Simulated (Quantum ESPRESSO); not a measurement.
# Collinear magnetic orders of CuWO4 with Quantum ESPRESSO, part 2 of 2

Aim: find out which collinear order of CuWO4 costs least.

Quantum ESPRESSO 7.5; LDA; plane waves with GBRV 1.5 LDA potentials, no spin-orbit coupling.

So far, absolute magnetization (μB): step 2 (run 1, typed as ferro ++) 1.47.

## 3. Run 2, typed as antiferro +−

File pw.in:

```
&CONTROL
  calculation = 'scf'
  prefix = 'pwscf'
  outdir = './tmp'
  pseudo_dir = './pseudo'
  disk_io = 'nowf'
/
&SYSTEM
  ibrav = 0
  celldm(1) = 8
  nat = 12
  ntyp = 4
  ecutwfc = 40
  ecutrho = 280
  nbnd = 73
  occupations = 'smearing'
  smearing = 'fd'
  degauss = 0.00367493
  nspin = 2
  starting_magnetization(1) = 0.0526
  starting_magnetization(2) = -0.0526
  starting_magnetization(3) = 0
  starting_magnetization(4) = 0
/
&ELECTRONS
  conv_thr = 2.4d-08
  electron_maxstep = 150
  mixing_beta = 0.3
/
ATOMIC_SPECIES
Cu1    63.5460 cu_lda_v1.2.uspp.F.UPF
Cu2    63.5460 cu_lda_v1.2.uspp.F.UPF
W     183.8400 w_lda_v1.2.uspp.F.UPF
O      15.9990 o_lda_v1.2.uspp.F.UPF
CELL_PARAMETERS alat
   1.1093637214616    0.0000000000000    0.0000000000000
   0.0490111256506    1.1501774026444    0.0000000000000
   0.1728010651790    0.0318361699831    1.3655729172783
ATOMIC_POSITIONS crystal
Cu1     0.4962000000    0.7638000000    0.6621000000
Cu2     0.5038000000    0.2362000000    0.3379000000
W       0.0166000000    0.7330000000    0.1745000000
W       0.9834000000    0.2670000000    0.8255000000
O       0.2481000000    0.5829000000    0.3556000000
O       0.7519000000    0.4171000000    0.6444000000
O       0.2243000000    0.5676000000    0.8769000000
O       0.7757000000    0.4324000000    0.1231000000
O       0.7293000000    0.9044000000    0.3859000000
O       0.2707000000    0.0956000000    0.6141000000
O       0.7845000000    0.9488000000    0.9036000000
O       0.2155000000    0.0512000000    0.0964000000
K_POINTS automatic
4 4 4 0 0 0
```

Run with:

```bash
> OMP_NUM_THREADS=1 mpirun -n 4 pw.x -nk 4 -in pw.in > pw.out
```

Output:

```text
[banner, memory and clock lines left out]
Program PWSCF v.7.5 starts

     bravais-lattice index     =            0
     lattice parameter (alat)  =       8.0000  a.u.
     unit-cell volume          =     892.1208 (a.u.)^3
     number of atoms/cell      =           12
     number of atomic types    =            4
     number of electrons       =       114.00
     number of Kohn-Sham states=           73
     kinetic-energy cutoff     =      40.0000  Ry
     charge density cutoff     =     280.0000  Ry
     scf convergence threshold =      2.4E-08
     mixing beta               =       0.3000
     number of iterations used =            8  plain     mixing
     Exchange-correlation= SLA  PZ   NOGX NOGC
                           (   1   1   0   0   0   0   0)

     celldm(1)=   8.000000  celldm(2)=   0.000000  celldm(3)=   0.000000
     celldm(4)=   0.000000  celldm(5)=   0.000000  celldm(6)=   0.000000

     crystal axes: (cart. coord. in units of alat)
               a(1) = (   1.109364   0.000000   0.000000 )
               a(2) = (   0.049011   1.150177   0.000000 )
               a(3) = (   0.172801   0.031836   1.365573 )

     reciprocal axes: (cart. coord. in units 2 pi/alat)
               b(1) = (  0.901418 -0.038411 -0.113171 )
               b(2) = (  0.000000  0.869431 -0.020269 )
               b(3) = (  0.000000  0.000000  0.732293 )

     PseudoPot. # 1 for Cu read from file:
     cu_lda_v1.2.uspp.F.UPF
     Pseudo is Ultrasoft + core correction, Zval = 19.0

     PseudoPot. # 2 for Cu read from file:
     cu_lda_v1.2.uspp.F.UPF
     Pseudo is Ultrasoft + core correction, Zval = 19.0

     PseudoPot. # 3 for W  read from file:
     w_lda_v1.2.uspp.F.UPF
     Pseudo is Ultrasoft + core correction, Zval = 14.0

     PseudoPot. # 4 for O  read from file:
     o_lda_v1.2.uspp.F.UPF
     Pseudo is Ultrasoft + core correction, Zval =  6.0

     atomic species   valence    mass     pseudopotential
     Cu1              19.00    63.54600     Cu( 1.00)
     Cu2              19.00    63.54600     Cu( 1.00)
     W                14.00   183.84000     W ( 1.00)
     O                 6.00    15.99900     O ( 1.00)

     Starting magnetic structure
     atomic species   magnetization
     Cu1             0.053
     Cu2            -0.053
     W               0.000
     O               0.000

     No symmetry found

   Cartesian axes

     site n.     atom                  positions (alat units)
         1        Cu1    tau(   1) = (   0.7023126   0.8995842   0.9041458  )
         2        Cu2    tau(   2) = (   0.6288634   0.2824293   0.4614271  )
         3        W      tau(   3) = (   0.0844944   0.8486354   0.2382925  )
         4        W      tau(   4) = (   1.2466815   0.3333781   1.1272804  )
         5        O      tau(   5) = (   0.3652498   0.6817594   0.4855977  )
         6        O      tau(   6) = (   0.9659261   0.5002542   0.8799752  )
         7        O      tau(   7) = (   0.4281783   0.6807578   1.1974709  )
         8        O      tau(   8) = (   0.9029977   0.5012557   0.1681020  )
         9        O      tau(   9) = (   0.9200686   1.0525060   0.5269746  )
        10        O      tau(  10) = (   0.4111074   0.1295076   0.8385983  )
        11        O      tau(  11) = (   1.0729406   1.1200555   1.2339317  )
        12        O      tau(  12) = (   0.2582353   0.0619581   0.1316412  )

     number of k points=    36  Fermi-Dirac smearing, width (Ry)=  0.0037
                       cart. coord. in units 2pi/alat
        k(    1) = (   0.0000000   0.0000000   0.0000000), wk =   0.0156250
        k(    2) = (   0.0000000   0.0000000   0.1830733), wk =   0.0312500
        k(    3) = (   0.0000000   0.0000000  -0.3661467), wk =   0.0156250
        k(    4) = (   0.0000000   0.2173578  -0.0050674), wk =   0.0312500
        k(    5) = (   0.0000000   0.2173578   0.1780060), wk =   0.0312500
        [... 31 further k-points ...]

     Dense  grid:    70665 G-vectors     FFT dimensions: (  48,  50,  60)

     Smooth grid:    30509 G-vectors     FFT dimensions: (  36,  40,  45)

     Check: negative core charge=   -0.000002
     Generating pointlists ...
     new r_m :   0.1879 (alat units)  1.5030 (a.u.) for type    1
     new r_m :   0.1879 (alat units)  1.5030 (a.u.) for type    2
     new r_m :   0.1690 (alat units)  1.3519 (a.u.) for type    3
     new r_m :   0.1690 (alat units)  1.3519 (a.u.) for type    4

     Initial potential from superposition of free atoms

     starting charge     111.7994, renormalised to     114.0000

     negative rho (up, down):  6.247E-02 6.247E-02
     Starting wfcs are   84 randomized atomic wfcs

     Self-consistent Calculation

     iteration #  1     ecut=    40.00 Ry     beta= 0.30
     Davidson diagonalization with overlap
     ethr =  1.00E-02,  avg # of iterations =  2.0

     negative rho (up, down):  6.133E-02 6.133E-02

     total energy              =   -1382.98098727 Ry
     estimated scf accuracy    <       5.04963665 Ry

     total magnetization       =     0.00 Bohr mag/cell
     absolute magnetization    =     1.44 Bohr mag/cell

     iteration #  2     ecut=    40.00 Ry     beta= 0.30
     Davidson diagonalization with overlap
     ethr =  4.43E-03,  avg # of iterations =  2.1

     negative rho (up, down):  6.198E-02 6.198E-02

     total energy              =   -1383.85461402 Ry
     estimated scf accuracy    <       0.99200168 Ry

     total magnetization       =     0.00 Bohr mag/cell
     absolute magnetization    =     1.48 Bohr mag/cell

     [... further iterations left out ...]

     iteration # 15     ecut=    40.00 Ry     beta= 0.30
     Davidson diagonalization with overlap
     ethr =  7.67E-11,  avg # of iterations =  1.7

     negative rho (up, down):  6.244E-02 6.243E-02

     total energy              =   -1384.04887113 Ry
     estimated scf accuracy    <       0.00000003 Ry

     total magnetization       =     0.00 Bohr mag/cell
     absolute magnetization    =     1.44 Bohr mag/cell

     iteration # 16     ecut=    40.00 Ry     beta= 0.30
     Davidson diagonalization with overlap
     ethr =  2.47E-11,  avg # of iterations =  2.0

     negative rho (up, down):  6.244E-02 6.244E-02

     Magnetic moment per site  (integrated on atomic sphere of radius R)
     atom   1 (R=0.188)  charge= 16.3410  magn=  0.4947
     atom   2 (R=0.188)  charge= 16.3409  magn= -0.4948
     atom   3 (R=0.169)  charge=  7.4038  magn= -0.0039
     atom   4 (R=0.169)  charge=  7.4038  magn=  0.0039
     atom   5 (R=0.169)  charge=  4.8155  magn= -0.0383
     atom   6 (R=0.169)  charge=  4.8155  magn=  0.0383
     atom   7 (R=0.169)  charge=  4.8213  magn=  0.0333
     atom   8 (R=0.169)  charge=  4.8213  magn= -0.0333
     atom   9 (R=0.169)  charge=  4.7867  magn= -0.0092
     atom  10 (R=0.169)  charge=  4.7867  magn=  0.0092
     atom  11 (R=0.169)  charge=  4.7776  magn= -0.0010
     atom  12 (R=0.169)  charge=  4.7776  magn=  0.0010

     End of self-consistent calculation

     [... lines left out ...]
     the Fermi energy is     9.6804 ev

!    total energy              =   -1384.04887114 Ry
     estimated scf accuracy    <       0.00000001 Ry
     smearing contrib. (-TS)   =      -0.00101378 Ry
     internal energy E=F+TS    =   -1384.04785736 Ry

     The total energy is F=E-TS. E is the sum of the following terms:
     one-electron contribution =    -859.03508694 Ry
     hartree contribution      =     485.39214390 Ry
     xc contribution           =    -215.49606275 Ry
     ewald contribution        =    -794.90885157 Ry

     total magnetization       =    -0.00 Bohr mag/cell
     absolute magnetization    =     1.44 Bohr mag/cell

     convergence has been achieved in  16 iterations
```

The job ended after 2.3 min (4 MPI ranks of Arm Neoverse V2, shared host; peak memory 1.2 GiB; 9.4 min of CPU time).

Spin moment in the atom's sphere by atom:

| atom | spin moment in the atom's sphere (μB) |
| --- | --- |
| Cu1 | 0.495 |
| Cu2 | -0.495 |
| W3 | -0.004 |
| W4 | 0.004 |
| O5 | -0.038 |
| O6 | 0.038 |
| O7 | 0.033 |
| O8 | -0.033 |
| O9 | -0.009 |
| O10 | 0.009 |
| O11 | -0.001 |
| O12 | 0.001 |

Numbers from this step:

* smearing term TS: 0.01379 eV
* magnetization: 0 μB
* absolute magnetization: 1.438 μB
* final state: antiferromagnetic

Spin density in the ab plane at fractional z = 0.356, with atoms of Cu and O within 0.2 Å of it.

Ten even steps from '0' (-1.6 e/Å³) to '9' (0.0 e/Å³), each cell a mean:
```
99999999999999
99999999999999
99999999999999
99999999999999
99999999999999
99999999999999
99999999999999
99999999999999
99999989999999
99999956999999
99999930799999
99999975799999
99999999999999
99999999999999
```
Columns run along a (4.7 Å), rows up along b (4.9 Å). Atoms in or near the plane, at fractional coordinates: Cu at (0.50, 0.24), O at (0.25, 0.58), O at (0.73, 0.90).

Valence density in the ab plane at fractional z = 0.356, with atoms of Cu and O within 0.2 Å of it. It is the smooth field of the valence electrons, not physical close to the nuclei.

Ten steps, logarithmic in the rise over the least value, from '0' (0 e/Å³) to '9' (51 e/Å³), each cell a mean:
```
00000000245421
00000000245431
10000000123321
11222100011111
12344200000001
12455310000000
01354210000000
00122111000000
00001133210000
00001378520000
00001489730000
00000367520000
00000123211100
00000001123210
```
Columns run along a (4.7 Å), rows up along b (4.9 Å). Atoms in or near the plane, at fractional coordinates: Cu at (0.50, 0.24), O at (0.25, 0.58), O at (0.73, 0.90).

## 4. The states side by side

An order is kept where moments of 0.15 μB or more survive with the typed signs; meshes match where a doubled cell samples the same k points as the first cell.

Orders:

| start | final state | typed order kept | energy over the lowest (meV a seeded atom) | largest site moment (μB) | net moment (μB a cell of the first run) | mesh matched | CPU time (s) |
| --- | --- | --- | --- | --- | --- | --- | --- |
| ferro ++ | ferromagnetic | yes | 22.98 | 0.4341 | 1.393 | yes | 641.9 |
| antiferro +- | antiferromagnetic | yes | 0 | 0.4948 | 0 | yes | 562.1 |

## 5. Outcome

```
lowest state found      : antiferromagnetic (from antiferro +-)
largest site moment     : 0.495 μB
next state with moments : ferromagnetic, 23.0 meV a seeded atom higher
```

What this shows: The smearing terms TS of the orders run from 6.9 to 21 meV a seeded atom, so the differences would change at a smaller width: an order with a larger TS is lowered more by the smearing. This is the lowest of 2 collinear or spinless starts, no proof of the ground state. No Hubbard term acts here. In such compounds local and semilocal functionals without one often delocalise the d electrons, and can shrink or lose moments and miss the size, sign and order of the couplings.

[Logs and program files are shortened in this print: banners, set-up blocks, solver, clock and traceback lines can be left out without a mark of their own.]

[Logs are printed without paths, hosts, clocks, repeated set-up lines and the standing remarks that a program may print on its own settings, such as how far it seeks lower states.]

[Hosts, paths, dates, database ids (printed as entryN), source tags and the programs' standing remarks are cut or masked in the printed files.]

[Where a cell is said to come from a database of computed structures, the database is the Materials Project.]
